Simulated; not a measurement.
## Optical spectrum of Sn2SeO (model structure), level by level

Aim: to see which settings the spectrum of Sn2SeO (model structure) depends on, and what each costs. The structure is a model built here, which may or may not match a known phase.

Main program and level: unnamed code; DFT, PBE, plane-wave PAW, default files, scalar-relativistic, independent-particle optical response without local fields.

## Step 1: The structure

The cell holds 4 atoms: 2 Sn, 1 Se and 1 O. Its edges and angles: a = 4.327 Å, b = 3.757 Å, c = 29.350 Å, α = 90.0°, β = 90.0°, γ = 90.0°. All S replaced by O in a single layer of Sn2SeS. Vacuum lies along c. The height across the vacuum is the one that the program set for its solve, not the one typed.

As a file:

```cif
data_structure
_symmetry_space_group_name_H-M 'P 1'
_symmetry_Int_Tables_number 1
_cell_length_a 4.3272
_cell_length_b 3.7567
_cell_length_c 29.3499
_cell_angle_alpha 90.000
_cell_angle_beta 90.000
_cell_angle_gamma 90.000
_cell_volume 477.11
loop_
_atom_site_label
_atom_site_type_symbol
_atom_site_fract_x
_atom_site_fract_y
_atom_site_fract_z
_atom_site_occupancy
Sn1 Sn 0.00000 0.00000 0.27612 1
Sn2 Sn 0.53605 0.50000 0.37067 1
Se3 Se 0.39822 0.50000 0.28498 1
O4 O 0.89690 0.00000 0.35781 1
```

## Step 2: Relaxation

The structure was built or cut out here, so it is relaxed before any spectrum is computed.

This step: DFT, PBE, plane-wave PAW, default files, scalar-relativistic, relaxation.

Input file input.yaml:

```yaml
crystal:
  lattice:
    - [4.32715422, 0.0, 0.0]
    - [0.0, 3.75668975, 0.0]
    - [0.0, 0.0, 18.98312964]
  atoms:
    - { symbol: Sn, position: [0.0, 0.0, 0.42690976] }
    - { symbol: Sn, position: [0.53604503, 0.5, 0.57309024] }
    - { symbol: Se, position: [0.39821977, 0.5, 0.44060383] }
    - { symbol: O, position: [0.89690045, 0.0, 0.55321112] }
  periodic: [true, true, false]
kpoints:
  mp_grid: { grid: [6, 7, 1] }
scf:
  occupations: { method: fermi_dirac, width: 0.05 }
hamiltonian:
  xc: pbe
  pseudopotentials: { kind: paw }
output:
  forces: true
  stress: true
relax:
  f_tol: 0.02
  max_steps: 50
  cell: {}
```

Started as:

```
dft run input.yaml --threads 4 --pin off --max-ram 8192MiB --backend cpu --events-out ev --progress --plain --runs-dir out
```

Numbers of over 12 decimals in the logs are rounded to 6 here.

The program printed:

```text
[...]
cell:  # Å, volume = 540.1610 Å³
    - [4.916237, 0, 0]
    - [0, 3.743548, 0]
    - [0, 0, 29.349926]
  atoms:
    - { symbol: Sn, position: [-0.024672, -2.272209780406824e-18, 0.278739] }
    - { symbol: Sn, position: [0.641173, 0.500000, 0.372158] }
    - { symbol: Se, position: [0.375239, 0.500000, 0.290172] }
    - { symbol: O, position: [0.839426, 8.072617282521755e-18, 0.348503] }
[key lines of the parts left out:]
SCF converged after 9 iterations
Free energy (F): -18085.194130 eV
Fermi energy:    -4.190540 eV
P = ½ c Tr σ = 0.0177 N/m
```

Run time: 34 s. Hardware: 4 threads of AMD EPYC 9R45, shared host; peak memory 0.97 GiB.

With the open boundary the program solves in a cell lengthened to 29.3 Å along the normal; volumes below are of that cell.

Relaxation path:

| step | energy less that of the first step (eV) | largest force component (eV/Å) | volume (Å³) |
| --- | --- | --- | --- |
| 1 | 0.0000 | 1.8991 | 477.11 |
| 2 | -0.7115 | 0.9363 | 479.62 |
| 3 | -0.8619 | 0.4848 | 484.63 |
| 4 | -0.9323 | 0.1171 | 499.21 |
| 5 | -0.9499 | 0.0764 | 509.26 |
| 6 | -0.9585 | 0.0628 | 521.66 |
| 7 | -0.9612 | 0.0577 | 521.50 |
| 8 | -0.9621 | 0.0394 | 521.36 |
| 9 | -0.9633 | 0.0155 | 521.38 |
| 10* | -0.9826 | 0.0148 | 521.38 |
| 11 | -0.9860 | 0.0410 | 527.22 |
| 12 | -0.9864 | 0.0258 | 531.95 |
| 13 | -0.9848 | 0.0488 | 538.36 |
| 14 | -0.9860 | 0.0133 | 536.68 |
| 15* | -0.9906 | 0.0135 | 536.68 |
| 16 | -0.9906 | 0.0209 | 538.14 |
| 17 | -0.9892 | 0.0857 | 542.48 |
| 18 | -0.9903 | 0.0114 | 540.16 |
| 19* | -0.9912 | 0.0114 | 540.16 |

Relaxation steps marked * repeat the geometry before them on a plane-wave basis chosen anew for their cell, so energy and pressure can jump there. Relaxation step 17 was tried and not accepted.

The run keeps the 2 symmetry operations that it works with, so distortions that break them were not tested.

| cell as run | before | after | change |
| --- | --- | --- | --- |
| a (Å) | 4.327 | 4.916 | +13.6 % |
| b (Å) | 3.757 | 3.744 | -0.3 % |

The atoms that moved most (Å, along periodic axes as changes of fractional coordinates times the final cell, across vacuum about the mean position):

| atom | dx | dy | dz | length |
| --- | --- | --- | --- | --- |
| Sn2 | 0.517 | 0.000 | 0.044 | 0.519 |
| O4 | -0.283 | 0.000 | -0.273 | 0.393 |
| Se3 | -0.113 | 0.000 | 0.153 | 0.190 |
| Sn1 | -0.121 | 0.000 | 0.077 | 0.144 |

Final coordinates:

```cif
data_structure
_symmetry_space_group_name_H-M 'P 1'
_symmetry_Int_Tables_number 1
_cell_length_a 4.9162
_cell_length_b 3.7435
_cell_length_c 29.3499
_cell_angle_alpha 90.000
_cell_angle_beta 90.000
_cell_angle_gamma 90.000
_cell_volume 540.16
loop_
_atom_site_label
_atom_site_type_symbol
_atom_site_fract_x
_atom_site_fract_y
_atom_site_fract_z
_atom_site_occupancy
Sn1 Sn 0.97533 0.00000 0.27874 1
Sn2 Sn 0.64117 0.50000 0.37216 1
Se3 Se 0.37524 0.50000 0.29017 1
O4 O 0.83943 0.00000 0.34850 1
```

The relaxation ends with a largest force component of 0.011 eV/Å.

## Step 3: Spectrum

With the density converged, the vertical transitions are summed over the zone.

This step: DFT, PBE, plane-wave PAW, default files, scalar-relativistic, independent-particle optical response without local fields.

Input file input.yaml:

```yaml
crystal:
  lattice:
    - [4.916236559, 0.0, 0.0]
    - [0.0, 3.7435483206, 0.0]
    - [0.0, 0.0, 29.3499260054]
  atoms:
    - { symbol: Sn, position: [-0.0246718622, 0.0, 0.2787389874] }
    - { symbol: Sn, position: [0.6411725396, 0.5, 0.3721581607] }
    - { symbol: Se, position: [0.3752385009, 0.5, 0.2901724973] }
    - { symbol: O, position: [0.8394260716, 0.0, 0.3485025214] }
  periodic: [true, true, false]
kpoints:
  mp_grid: { grid: [6, 7, 1] }
scf:
  occupations: { method: fixed }
hamiltonian:
  xc: pbe
  pseudopotentials: { kind: paw }
output:
  optics:
    e_range: [0, 20]
    de: 0.05
    sigma: 0.1
    nscf_kmesh: { grid: [10, 12, 1] }
    bands: { spectra_wanted_up_to: 20 }
```

The program printed:

```text
[...]
Crystal: 4 atoms, lattice volume = 540.161 Å³
Basis set: ecut = 420 eV, 10587 PW (Γ)
Bands: 30, of which v1, the nominal top of the filled ones, is band 25 counted from 1 (24 counted from 0)
[...]
k-points: 16 of 42 (time reversal used)
[...]
SCF 1 converged in 13 iterations: F = -18085.194165 eV  dr2 = 1.53e-12
[...]
SCF converged after 13 iterations
Free energy (F): -18085.194165 eV
[...]
Fermi energy:    -4.924257 eV
[...]
(head of the table of spectra)
# eps_inf(xx yy zz) = 2.871955 2.719173 2.008279
# eps_inf_bands = all
# eps_inf_summed_bands(xx yy zz) = 2.856341 2.703994 1.992966
# eps_inf_completed(xx yy zz) = 2.871955 2.719173 2.008279
# k_sum = mesh_cells
# eps2_relative_error = 0.0009
# eps_inf_relative_error = 0.0041
# f_sum_n_eff(xx yy zz) = 26.496234 26.807335 26.689592 of n_electrons = 50.000000
# f_sum_n_eff_momentum_only(xx yy zz) = 19.161008 19.289533 19.211025
# n_bands = 178
# n_bands_set_by = photon_energy
# valid_up_to_ev = 27.941069
# evaluated_top_ev = 77.500000
# all_electron_strengths = true
# band_completion = completed
# lanczos_steps = 5
# wanted_up_to_ev = 20.000000
# change_inside_cells = 0.0003 (estimated)
```

Elapsed: 90 s, on 4 threads; peak memory 3.3 GiB.

Numbers from this step:

- static polarisability along x: 4.372 Å
- onset (0.5 % absorbance, or the direct gap if higher): 1.587 eV
- strongest absorbance peak: 3.189 eV
- peak absorbance: 16.72 %
- least direct gap on the mesh: 1.551 eV
- bands summed: 178
- spectra valid up to: 27.94 eV
- program's estimate of the k-sum error in Im epsilon: 0.09 %
- electrons in the f-sum: 26.50

The absorbance of the free sheet has structure finer than the step of the table below, so its rows give means over 1 eV, whole bins alone (the curve runs from 0 to 20 eV). Peaks (eV: height): E ∥ x 2.6: 9.45, 3.2: 16.7, 3.9: 16.1, 4.7: 11.7, 5.1: 9.40, 7.3: 6.54; E ∥ y 3.4: 15.4, 5.2: 15.3, 5.8: 14.3, 7.8: 7.15.

Absorbance of the free sheet against photon energy; means over each step:

| photon energy (eV) | E ∥ x (%) | E ∥ y (%) |
| --- | --- | --- |
| 1 | 8.4e-4 | 0.0300 |
| 2 | 3.52 | 3.13 |
| 3 | 11.4 | 7.87 |
| 4 | 12.9 | 10.2 |
| 5 | 8.75 | 13.7 |
| 6 | 5.90 | 10.2 |
| 7 | 5.63 | 6.80 |
| 8 | 4.67 | 6.44 |
| 9 | 5.38 | 6.13 |
| 10 | 5.54 | 4.56 |
| 11 | 4.60 | 3.51 |
| 12 | 3.52 | 3.12 |
| 13 | 2.77 | 2.75 |
| 14 | 2.14 | 2.01 |
| 15 | 1.92 | 1.87 |
| 16 | 1.93 | 1.68 |
| 17 | 1.72 | 1.53 |
| 18 | 1.40 | 1.33 |
| 19 | 1.33 | 1.09 |

## Step 4: Functional r2SCAN

The geometry of step 3 again, with the functional and the cutoff changed.

One rung up from the GGA: a meta-GGA.

This step: DFT, r2SCAN, plane-wave PAW, default files, scalar-relativistic, independent-particle optical response without local fields.

Edit input.yaml of step 3 so:

```diff
@@ -16,3 +16,3 @@
 hamiltonian:
-  xc: pbe
+  xc: r2scan
   pseudopotentials: { kind: paw }
```

Total energies of two functionals don't compare. The cutoff isn't typed and follows the default for these files.

The program printed:

```text
[...]
Crystal: 4 atoms, lattice volume = 540.161 Å³
Basis set: ecut = 500 eV, 13671 PW (Γ), exchange–correlation on 144×120×864 points (64 copies of the dense FFT grid, shifted against one another)
Bands: 30, of which v1, the nominal top of the filled ones, is band 25 counted from 1 (24 counted from 0)
[...]
k-points: 16 of 42 (time reversal used)
[...]
SCF 1 converged in 12 iterations: F = -18124.143860 eV  dr2 = 8.71e-12
[...]
SCF converged after 12 iterations
Free energy (F): -18124.143860 eV
[...]
Fermi energy:    -5.158069 eV
[...]
(head of the table of spectra)
# eps_inf(xx yy zz) = 2.563824 2.441532 1.887157
# eps_inf_bands = all
# eps_inf_summed_bands(xx yy zz) = 2.547998 2.426137 1.871593
# eps_inf_completed(xx yy zz) = 2.563824 2.441532 1.887157
# k_sum = mesh_cells
# eps2_relative_error = 0.0010
# eps_inf_relative_error = 0.0044
# f_sum_n_eff(xx yy zz) = 27.155616 27.473602 27.327145 of n_electrons = 50.000000
# f_sum_n_eff_momentum_only(xx yy zz) = 18.054617 18.199622 18.096703
# n_bands = 175
# n_bands_set_by = photon_energy
# valid_up_to_ev = 28.472263
# evaluated_top_ev = 79.000000
# all_electron_strengths = true
# band_completion = completed
# lanczos_steps = 5
# wanted_up_to_ev = 20.000000
# change_inside_cells = 0.0003 (estimated)
```

The job ended after 2.5 min (4 threads; peak memory 4.6 GiB).

Read-outs, printed or worked out from the files:

```
static polarisability along x                         : 3.652 Å
onset (0.5 % absorbance, or the direct gap if higher) : 1.868 eV
strongest absorbance peak                             : 3.590 eV
peak absorbance                                       : 17.77 %
least direct gap on the mesh                          : 1.832 eV
bands summed                                          : 175
spectra valid up to                                   : 28.47 eV
program's estimate of the k-sum error in Im epsilon   : 0.1 %
electrons in the f-sum                                : 27.16
```

The absorbance of the free sheet, E ∥ x has structure finer than the step of the table below, so its rows give means over 0.5 eV, whole bins alone (the curve runs from 0 to 20 eV). Peaks (eV: height): base run 2.65: 9.45, 3.20: 16.7, 3.85: 16.1, 4.70: 11.7, 5.10: 9.40, 7.30: 6.54; functional r2SCAN 3.60: 17.7, 4.20: 15.7, 5.15: 13.2, 5.60: 9.09, 7.80: 6.48, 10.95: 6.60.

The runs together, line E ∥ x. The absorbance of the free sheet, E ∥ x by photon energy; means over each step:

| photon energy (eV) | base run (%) | functional r2SCAN (%) |
| --- | --- | --- |
| 1.0 | 0 | 0 |
| 1.5 | 0.695 | 5.4e-4 |
| 2.0 | 3.64 | 1.88 |
| 2.5 | 7.00 | 4.03 |
| 3.0 | 11.9 | 7.39 |
| 3.5 | 13.2 | 14.0 |
| 4.0 | 14.5 | 13.5 |
| 4.5 | 9.88 | 13.5 |
| 5.0 | 8.68 | 10.3 |
| 5.5 | 6.64 | 8.07 |
| 6.0 | 6.35 | 6.50 |
| 6.5 | 4.92 | 6.53 |
| 7.0 | 5.81 | 4.85 |
| 7.5 | 5.63 | 5.97 |
| 8.0 | 4.53 | 5.99 |
| 8.5 | 4.47 | 4.75 |
| 9.0 | 5.67 | 4.81 |
| 9.5 | 5.49 | 5.52 |
| 10.0 | 5.49 | 5.12 |
| 10.5 | 5.59 | 5.46 |
| 11.0 | 4.38 | 5.99 |
| 11.5 | 4.25 | 4.34 |
| 12.0 | 3.45 | 4.13 |
| 12.5 | 2.90 | 4.00 |
| 13.0 | 2.86 | 3.17 |
| 13.5 | 2.43 | 2.94 |
| 14.0 | 2.08 | 2.67 |
| 14.5 | 2.05 | 2.32 |
| 15.0 | 1.80 | 2.14 |
| 15.5 | 1.98 | 1.96 |
| 16.0 | 2.00 | 1.90 |
| 16.5 | 1.83 | 1.98 |
| 17.0 | 1.69 | 2.03 |
| 17.5 | 1.56 | 1.85 |
| 18.0 | 1.37 | 1.75 |
| 18.5 | 1.35 | 1.56 |
| 19.0 | 1.35 | 1.40 |
| 19.5 | 1.28 | 1.37 |

The static polarisability goes from 4.37 to 3.65 Å, the least direct gap goes from 1.55 to 1.83 eV, the onset goes from 1.59 to 1.87 eV and the strongest peak goes from 3.19 to 3.59 eV, at 1.7 times the base run's time.

## Step 5: Summary of results

- static polarisability along x: 4.37 Å
- onset (0.5 % absorbance, or the direct gap if higher): 1.59 eV
- strongest absorbance peak: 3.19 eV
- peak absorbance: 16.7 %

**Reading.** The static polarisability moves in “functional r2SCAN” (-16 %). In the base run the highest peak of the absorbance is 16.7 % of normally incident light, at 3.19 eV (E ∥ x, up to 20 eV). Excitons and phonon-assisted transitions are missing, and so are local fields; PBE gaps are as a rule too small, which pulls the onset down and the polarisability up. In the base run ε includes the program's bounded estimate of what the bands above those summed add. Spin-orbit coupling is left out although heavy atoms are present. In the base run the cell is 29.3 Å high, and the in-plane polarisability is (ε − 1) times that height over 4π; a run in another cell uses its own height.

[Logs are printed without paths, hosts, clocks, repeated set-up lines and the standing remarks that a program may print on its own settings, such as how far it seeks lower states.]

[Hosts, paths, dates, database ids (printed as entryN), source tags and the programs' standing remarks are cut or masked in the printed files.]
